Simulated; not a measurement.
# Angle-resolved view of trilayer H-TaS2, part 2 of 4

Aim: the bands that angle-resolved photoemission would see on trilayer H-TaS2, and the vacuum level. The plain 1×1 cell leaves out the charge-density wave that the real sheet forms.

DFT, PBEsol, plane-wave PAW, default files, scalar-relativistic (the session's first sound run).

So far, work function, upper face (eV): step 3 (relaxing the atoms) 6.06.

### 4. Bands by layer

The main run: bands along the zone's path, each state's share in the top and middle regions, the DOS and the planar potential.

File input.yaml:

```yaml
crystal:
  lattice:
    - [3.337626032, 0.0, 0.0]
    - [-1.668813016, 2.890468932, 0.0]
    - [0.0, 0.0, 30.7582399573]
  atoms:
    - { symbol: S, position: [0.3333333333, 0.6666666667, 0.7364172074] }
    - { symbol: Ta, position: [0.6666666667, 0.3333333333, 0.6862814744], spin: -0.6 }
    - { symbol: S, position: [0.3333333333, 0.6666666667, 0.6363582767] }
    - { symbol: S, position: [0.6666666667, 0.3333333333, 0.5499009415] }
    - { symbol: Ta, position: [0.0, 0.0, 0.500116376], spin: 0.6 }
    - { symbol: S, position: [0.6666666667, 0.3333333333, 0.4500039417] }
    - { symbol: S, position: [0.0, 0.0, 0.3636796599] }
    - { symbol: Ta, position: [0.3333333333, 0.6666666667, 0.3138551844], spin: -0.6 }
    - { symbol: S, position: [0.0, 0.0, 0.2634668979] }
magnetization:
  spin_polarized: true
kpoints:
  mp_grid: { grid: [12, 12, 1] }
scf:
  occupations: { method: fermi_dirac, width: 0.05 }
  n_extra_bands: 11
hamiltonian:
  xc: pbesol
  pseudopotentials: { kind: paw }
output:
  forces: true
  write_potential: true
  volumetric_format: []
  efg: { contact_densities: true }
  dos:
    projected: true
    de: 0.05
    e_range: [-30, 12]
    method: { smearing: { sigma: 0.15, scheme: gaussian } }
  eigenstates:
    kpoints:
      - [0.33333333, 0.33333333, 0.0]
      - [0.31666667, 0.31666667, 0.0]
      - [0.3, 0.3, 0.0]
      - [0.28333333, 0.28333333, 0.0]
      - [0.26666667, 0.26666667, 0.0]
      - [0.25, 0.25, 0.0]
      # [... 40 more points ...]
      - [0.36666667, 0.26666667, 0.0]
      - [0.35, 0.3, 0.0]
    e_range: [-8.0, 4.0]
    unfold:
      supercell_matrix: [[1, 0, 0], [0, 1, 0], [0, 0, 1]]
      layers:
        axis: 3
        edges: [0.133421, 0.338741, 0.424844, 0.57504, 0.661319, 0.866463]
```

On the command line:

```
dft run input.yaml --threads 4 --pin off --max-ram 12288MiB --backend cpu --events-out ev --progress --plain --runs-dir out
```

Numbers of over 12 decimals in the logs are rounded to 6 here.

The program printed:

```text
[...]
Ta: output.efg is read without spin–orbit coupling, which moves field gradients at and beside such atoms by some per cent and up to a factor of two; PAW files take it under magnetization.noncollinear and magnetization.spin_orbit
[...]
Crystal: 9 atoms, lattice volume = 296.734 Å³
Basis set: ecut = 420 eV, 5899 PW (Γ), exchange–correlation on 48×48×432 points (8 copies of the dense FFT grid, shifted against one another)
Bands: 49, of which v1, the nominal top of the filled ones, is band 38 counted from 1 (37 counted from 0)
Symmetry: 6 space group operations
[...]
k-points: 19 of 144 (time reversal used)
[...]
Starting moments: Σ|m| = 1.8 μB on 3 of 9 sites
[...]
SCF iter   1: F=—  HF=-34740.713559 eV  |F-HF|=—  |Δ(HF+E_count)|=         —  Δρ=1.96e-2 (↑1.82e-2 ↓1.96e-2)  dr2=4.77e0  dr2_m=9.00e-2  M=-0.172 μB ∫|m|=0.560 μB  β_m=0.30  ethr=3.10e-3  ⟨swp⟩=7.7  Hψ=8813  notcnv=0  defer=10
[...]
SCF iter  15: F=-34738.786340 eV  HF=-34738.786340 eV  |F-HF|=5.02e-10  |Δ(HF+E_count)|=  5.75e-10  Δρ=5.87e-8 (↑5.63e-8 ↓5.87e-8)  dr2=4.80e-11  dr2_m=3.07e-12  M=-0.000 μB ∫|m|=0.000 μB  ethr=1.00e-12  ⟨swp⟩=15.4  Hψ=12852  notcnv=0
SCF 1 converged in 15 iterations: F = -34738.786340 eV  dr2 = 4.80e-11
[...]
SCF converged after 15 iterations
Magnetization: -0.0000 μB (37.5000 up, 37.5000 down)
Absolute magnetization: 0.0000 μB (∫|ρ↑−ρ↓|, with the PAW one-centre terms)
[...]
Per-site moments (μB) at R_I (Å): [(-5.552879087085207e-7, 1.018071), (-5.103447272706673e-6, 1.016389), (-3.60814188449515e-7, 1.016389), (4.780619717494335e-8, 1.015294), (-1.4617486646333742e-6, 1.015294), (1.3618059716995e-7, 1.017887), (-1.491746610207682e-7, 1.015609), (4.363756497458494e-7, 1.015609), (-1.3089747635550845e-7, 1.020077)]
Free energy (F): -34738.786340 eV
[...]
Internal energy: -34738.729768 eV  (E = F + TS)
E sigma→0 (E₀):  -34738.758054 eV
Entropy (-TS):   -0.056572 eV (-6.286 meV/atom)
Fermi energy:    3.080908 eV
[...]
--- Forces (eV/Å), atoms counted from 1 ---
  atom   1  S      0.00000000     0.00000000     0.07513998
  atom   2  Ta    -0.00000000     0.00000000     0.10299074
  atom   3  S      0.00000000     0.00000000     0.03760736
  atom   4  S      0.00000000     0.00000000    -0.00599054
  atom   5  Ta     0.00000000     0.00000000     0.00046839
  atom   6  S      0.00000000     0.00000000     0.00557292
  atom   7  S      0.00000000     0.00000000    -0.03989207
  atom   8  Ta     0.00000000     0.00000000    -0.10215001
  atom   9  S      0.00000000     0.00000000    -0.07374568
  max |Σ_I F_I| component: 1.09e-6 eV/Å
--- PAW observables at the nuclei: V_zz in 10²¹ V/m², potentials from the cell's mean, atoms counted from 1 ---
  atom   1  S  V_zz =    -4.818671   η = 0.0000   by run symmetry: allowed
            electrostatic potential = -1629.873691 V   contact ρ = 19702.165256 e/Å³   contact ρ_s (e/Å³): all electrons -0.000003, valence -0.000003
  atom   2  Ta V_zz =   -16.823298   η = 0.0000   by run symmetry: allowed
[...]
atom   3  S  V_zz =    -3.525908   η = 0.0000   by run symmetry: allowed
[...]
atom   4  S  V_zz =    -3.888307   η = 0.0000   by run symmetry: allowed
[...]
atom   5  Ta V_zz =   -16.801519   η = 0.0000   by run symmetry: allowed
[...]
atom   6  S  V_zz =    -3.789859   η = 0.0000   by run symmetry: allowed
[...]
atom   7  S  V_zz =    -3.937979   η = 0.0000   by run symmetry: allowed
[...]
atom   8  Ta V_zz =   -17.235285   η = 0.0000   by run symmetry: allowed
[...]
atom   9  S  V_zz =    -5.184863   η = 0.0000   by run symmetry: allowed
[...]
--- Band table (eV; the first three rows and the last of 38) ---
  k-point 0 ↑: bands = [... 34 lower, 1.7372, 2.7764, 4.0127, 4.5228, 4.8009, 6.1967, 6.1967, 6.2481, ... 7 higher]
  k-point 1 ↑: bands = [... 34 lower, 2.0564, 2.7992, 3.9456, 4.2896, 4.4496, 6.2242, 6.2326, 6.2788, ... 7 higher]
  k-point 2 ↑: bands = [... 34 lower, 2.1163, 2.6767, 3.6493, 3.7051, 3.7815, 6.0647, 6.0908, 6.1855, ... 7 higher]
  k-point 18 ↓: bands = [... 34 lower, 1.4606, 1.5160, 3.7536, 3.7573, 3.7735, 5.3313, 5.3449, 5.3538, ... 7 higher]
```

Run time: 2.1 min. Hardware: 4 threads of Arm Neoverse V1, shared host; peak memory 1.1 GiB.

Numbers from this step:

```
free energy                                    : -34738.7863 eV
energy at zero smearing                        : -34738.7581 eV
zero of energy                                 : Fermi level
share of occupied states in no projected shell : 0.0122 of the occupied states in the window
DOS at the Fermi level                         : 6.951 states/eV/cell
```

A(k,E), total, spin up over k along the path and E. Zero: Fermi level.

Ten even steps from '0' (0.0 eV⁻¹) to '9' (11.9 eV⁻¹), each cell a mean:
```
002323358999999887753100014200
132001221000000000000000000231
300000000000000000000000000003
000000000002221000000000000000
000000000232113200000000000000
442000004200000141000000000244
002443440000000003310000244100
000001111111111111134444200000
000023332221112111221221100000
334320000158985311256666644433
100001444641013566421111231001
221244347668996553431000013212
235633342242114322113444445532
443212312300000231332212111344
443344242000000014333333333344
101343321000000012323344331001
887333211011111101220000013588
001111111111111111123310124310
000000000111111110000133320000
000000000000000000000000000000
000000000000000000000000000000
000000000000000000000000000000
```
Columns: k along the path (Å⁻¹) from 0 to 2.97; rows upwards: E (eV) from -7.7 to 3.28.

A(k,E), total, spin dn over k along the path and E. Zero: Fermi level.

Ten even steps from '0' (0.0 eV⁻¹) to '9' (11.9 eV⁻¹), each cell a mean:
```
002323358999999887753100014200
132001221000000000000000000231
300000000000000000000000000003
000000000002221000000000000000
000000000232113200000000000000
442000004200000141000000000244
002443440000000003310000244100
000001111111111111134444200000
000023332221112111221221100000
334320000158985311256666644433
100001444641013566421111231001
221244347668996553431000013212
235633342242114322113444445532
443212312300000231332212111344
443344242000000014333333333344
101343321000000012323344331001
887333211011111101220000013588
001111111111111111123310124310
000000000111111110000133320000
000000000000000000000000000000
000000000000000000000000000000
000000000000000000000000000000
```
Columns: k along the path (Å⁻¹) from 0 to 2.97; rows upwards: E (eV) from -7.7 to 3.28.

A(k,E), top over k along the path and E. Zero: Fermi level.

Ten even steps from '_' (0.0 eV⁻¹) to '@' (6.2 eV⁻¹), each cell a mean:
```
____::----::--++%%@@%%%%@@%%%%@@@@####++--..______..==::____
::==::____..::::..____________________________________::==::
--________________________________________________________--
______________________......________________________________
__________________..::::....::::____________________________
====::__________--::__________::--..__________________::==++
____::====--====__________________----__________::====::____
__________....__..................__..--========::__________
________..::::::::::::......::..................____________
..::----::________..==##%%##++::....::==++++++++++------::..
::..______..--==++++--..__..::==****--............--..__..::
........==--..--++++++%%%%%%++++--::----..__________::......
..::====::::::--..::==..__..--::..::....::------------==::..
++==--::..::--..::--__________::--..::::....____......--====
==--::::--==::--::______________..------==========--::::----
____..----::--::..______________....::..::::--::::::..______
++++++::::::::....__................::::____________::==**++
________________..............::..____..::::..____::::..____
____________________________________________::::::..________
____________________________________________________________
____________________________________________________________
____________________________________________________________
```
Columns: k along the path (Å⁻¹) from 0 to 2.97; rows upwards: E (eV) from -7.7 to 3.28.

A(k,E), middle over k along the path and E. Zero: Fermi level.

Ten even steps from '0' (0.0 eV⁻¹) to '9' (7.8 eV⁻¹), each cell a mean:
```
002322357889998777653100014200
132001221000000000000000000231
300000000000000000000000000003
000000000002221000000000000000
000000000221112200000000000000
442000003200000131000000000244
002433340000000003310000244100
000011111111111111134444200000
000013221110000000121222100000
333310000158885212245555433333
000001344640003565421111231000
122245347558986554431000012211
224532232242124312123444445432
443112312300000231242222211333
444333232000000024211222222234
100243321000000012333343320001
776322100011111100120000123477
112221221000000002223210013311
000000001111011110000233320000
000000000001110000000000000000
000000000000000000000000000000
000000000000000000000000000000
```
Columns: k along the path (Å⁻¹) from 0 to 2.97; rows upwards: E (eV) from -7.7 to 3.28.

Peaks of A(k,E) at the labelled points: for each region the eleven nearest the zero at most, each over 6 % of that point's highest, and the highest may be left out; weight and spread sum the levels within three half widths or 0.3 eV, so near peaks share levels. Peaks of the spectral function, the first 40 of 89 rows:

```
point  weight on  E (eV)  A (1/eV)  weight near the peak  rms spread of levels (eV)
    K      total    -5.1     30.99                    10                      0.139
    K      total   -4.84     30.17                    10                      0.143
    K      total   -4.12     23.48                     6                      0.064
    K      total      -4     16.88                     6                      0.064
    K      total   -3.58     21.62                     6                      0.084
    K      total   -3.42     14.97                     6                      0.084
    K      total   -2.72      37.7                     6                      0.007
    K      total    -1.7      17.5                     6                       0.06
    K      total    -1.6     21.77                     6                       0.06
    K      total    0.68     37.18                     6                      0.009
    K      total    2.26     36.93                     6                      0.009
    K        top    -5.1     5.432                 2.109                      0.129
    K        top   -4.84     8.423                 2.099                      0.128
    K        top   -3.98     7.935                 1.403                      0.048
    K        top   -3.56     3.378                 1.611                       0.07
    K        top    -3.4     7.687                 1.611                       0.07
    K        top   -2.72     5.285                  0.82                      0.002
    K        top   -1.72     7.805                  1.35                      0.025
    K        top    0.68     10.75                 1.722                          0
    K        top    2.28     10.71                 1.716                      0.001
    K     middle   -5.16     12.56                 2.228                      0.026
    K     middle   -4.84     9.897                  2.16                      0.119
    K     middle   -4.14     10.64                 1.848                      0.034
    K     middle   -3.56     8.002                 1.715                      0.067
    K     middle   -3.42     3.117                 1.715                      0.067
    K     middle   -2.72     11.04                  1.79                      0.007
    K     middle   -1.62     9.195                 1.637                      0.029
    K     middle    0.68     12.43                  1.96                      0.002
    K     middle    2.26     12.23                 1.989                      0.001
    Γ      total   -2.56     60.88                    14                      0.098
    Γ      total    -2.3     15.67                    10                        0.1
    Γ      total   -1.36     66.48                    14                      0.041
    Γ      total    -0.3     12.93                     2                          0
    Γ      total    0.94     12.72                     2                          0
    Γ      total    1.44     13.38                     4                      0.139
    Γ      total    1.72     13.36                     4                      0.139
    Γ      total    3.16     45.84                    20                       0.12
    Γ      total    3.28     41.83                    20                       0.12
    Γ      total    3.34     41.17                    20                       0.12
    Γ        top   -5.68     4.274                 0.676                          0
```

The DOS has structure finer than the step of the table below, so its rows give means over 0.5 eV, whole bins alone (the curve runs from -16.1 to 3.08 eV). Peaks (eV: height): total -12.03: 12.7, -3.92: 9.52, -2.83: 12.3, -1.32: 9.13; S 3p -4.53: 4.93, -3.92: 6.05, -2.83: 8.59, -1.32: 7.64; Ta 5d -11.93: 2.12, -3.92: 2.29, -2.83: 3.25, -0.12: 5.93; S 3s -12.03: 10.3; Ta 6s -13.62: 0.583, -5.33: 0.535, -4.03: 0.380, -0.23: 0.131.

* holds the states left over by the projection beside any projected weight of its own. The DOS by E, zero at the Fermi level; means over each step; values in states/eV/cell:

```
E (eV)   total     S 3p    Ta 5d     S 3s    Ta 6s   Ta 6p*
 -15.0       0        0        0        0   1.3e-6        0
 -14.5  0.0971  0.00134   2.2e-4   0.0566   0.0387   1.4e-4
 -14.0    1.13   0.0329  0.00867    0.678    0.407  0.00410
 -13.5    1.92   0.0801   0.0444     1.24    0.541   0.0150
 -13.0    2.76    0.119    0.141     2.00    0.460   0.0313
 -12.5    7.29    0.232    0.680     5.94    0.333   0.0886
 -12.0    10.2    0.152     1.61     8.31   0.0539   0.0690
 -11.5   0.593  0.00399    0.112    0.475   4.2e-4  0.00196
 -11.0       0        0        0        0        0        0
 -10.5       0        0        0        0        0        0
 -10.0       0        0        0        0        0        0
  -9.5       0        0        0        0        0        0
  -9.0       0        0        0        0        0        0
  -8.5       0        0        0        0        0        0
  -8.0       0        0        0        0        0        0
  -7.5       0        0        0        0        0        0
  -7.0       0        0        0        0        0        0
  -6.5  0.0613   0.0384   0.0153  0.00407  0.00301   5.8e-4
  -6.0    1.45    0.942    0.283   0.0659    0.136   0.0209
  -5.5    5.45     3.51     1.21    0.181    0.469   0.0854
  -5.0    5.89     3.69     1.60    0.161    0.358   0.0813
  -4.5    6.50     4.36     1.46    0.310    0.260    0.111
  -4.0    7.76     4.98     1.83    0.495    0.304    0.156
  -3.5    6.33     4.11     1.64    0.342    0.121    0.129
  -3.0    8.98     6.24     2.38    0.142   0.0416    0.171
  -2.5    8.09     5.52     2.26   0.0841   0.0363    0.185
  -2.0    6.81     4.76     1.82   0.0384   0.0275    0.169
  -1.5    8.50     6.89     1.21    0.198   0.0245    0.176
  -1.0    4.93     4.24    0.454    0.129  0.00748   0.0972
  -0.5    3.20     1.42     1.55   0.0543   0.0500    0.120
   0.0    6.58     1.52     4.66   0.0865   0.0731    0.232
   0.5    2.46    0.535     1.81   0.0400   0.0138   0.0672
   1.0   0.754    0.210    0.495   0.0234  0.00261   0.0228
   1.5   0.242   0.0755    0.143   0.0134  0.00363  0.00644
   2.0  0.0893  0.00653   0.0709   9.5e-4  0.00758  0.00335
   2.5    1.37    0.240    0.990  0.00927   0.0618   0.0671
```

This run's widths, added to any smearing of the DOS itself: Gaussian 0.2 eV, Lorentzian 0.05 eV. Intensity against binding energy, zero at the Fermi level; values in % of the maximum within 13 eV:

```
binding energy (eV)  21.2 eV  100 eV  1486.7 eV  5414.7 eV  8047.8 eV
               -1.0    0.447   0.273      0.203      0.169      0.146
               -0.5     1.11   0.578      0.525      0.454      0.390
                0.0     50.8    18.9       25.8       23.7       20.3
                0.5     30.3    15.8       13.9       11.7       10.0
                1.0     35.8    35.9       11.9       6.88       5.82
                1.5     73.7    71.4       24.8       15.4       13.0
                2.0     65.4    50.0       24.6       17.9       15.0
                2.5     73.4    52.7       28.8       21.5       18.2
                3.0     84.5    62.2       33.4       24.8       21.0
                3.5     58.8    46.1       25.7       20.2       17.8
                4.0     75.3    64.2       32.9       25.8       23.3
                4.5     57.3    46.4       24.2       18.8       16.9
                5.0     53.4    38.6       22.7       18.4       16.6
                5.5     43.6    31.7       19.3       15.9       14.8
                6.0     10.2    7.36       4.78       3.96       3.75
                6.5    0.890   0.661      0.432      0.356      0.328
                7.0    0.324   0.271      0.167      0.139      0.129
                7.5    0.212   0.193      0.124      0.106     0.0992
                8.0    0.154   0.158      0.107     0.0943     0.0898
                8.5    0.119   0.143      0.104     0.0946     0.0913
                9.0   0.0949   0.143      0.112      0.105      0.103
                9.5   0.0780   0.159      0.134      0.129      0.128
               10.0   0.0655   0.200      0.181      0.178      0.178
               10.5   0.0559   0.301      0.287      0.285      0.286
               11.0        -   0.601      0.592      0.594      0.596
               11.5        -    4.19       4.16       4.19       4.18
               12.0        -    97.2       97.0       96.9       96.8
               12.5        -    55.7       60.1       61.8       63.0
               13.0        -    18.4       20.1       21.7       22.9
               13.5        -    11.8       12.8       14.5       15.8
               14.0        -    6.40       7.36       8.70       9.67
               14.5        -   0.538      0.683      0.799      0.879
               15.0        -   0.161      0.166      0.177      0.185
               15.5        -   0.105      0.105      0.110      0.114
               16.0        -  0.0774     0.0756     0.0779     0.0801
```

(Continued in part 3 of 4.)

[Logs are printed without paths, hosts, clocks, repeated set-up lines and the standing remarks that a program may print on its own settings, such as how far it seeks lower states.]

[Hosts, paths, dates, database ids (printed as entryN), source tags and the programs' standing remarks are cut or masked in the printed files.]

[Maps of the electrostatic potential energy from the program leave out the sawtooth potential of an applied field or a dipole correction, so their vacuum need not be flat; work functions include it.]
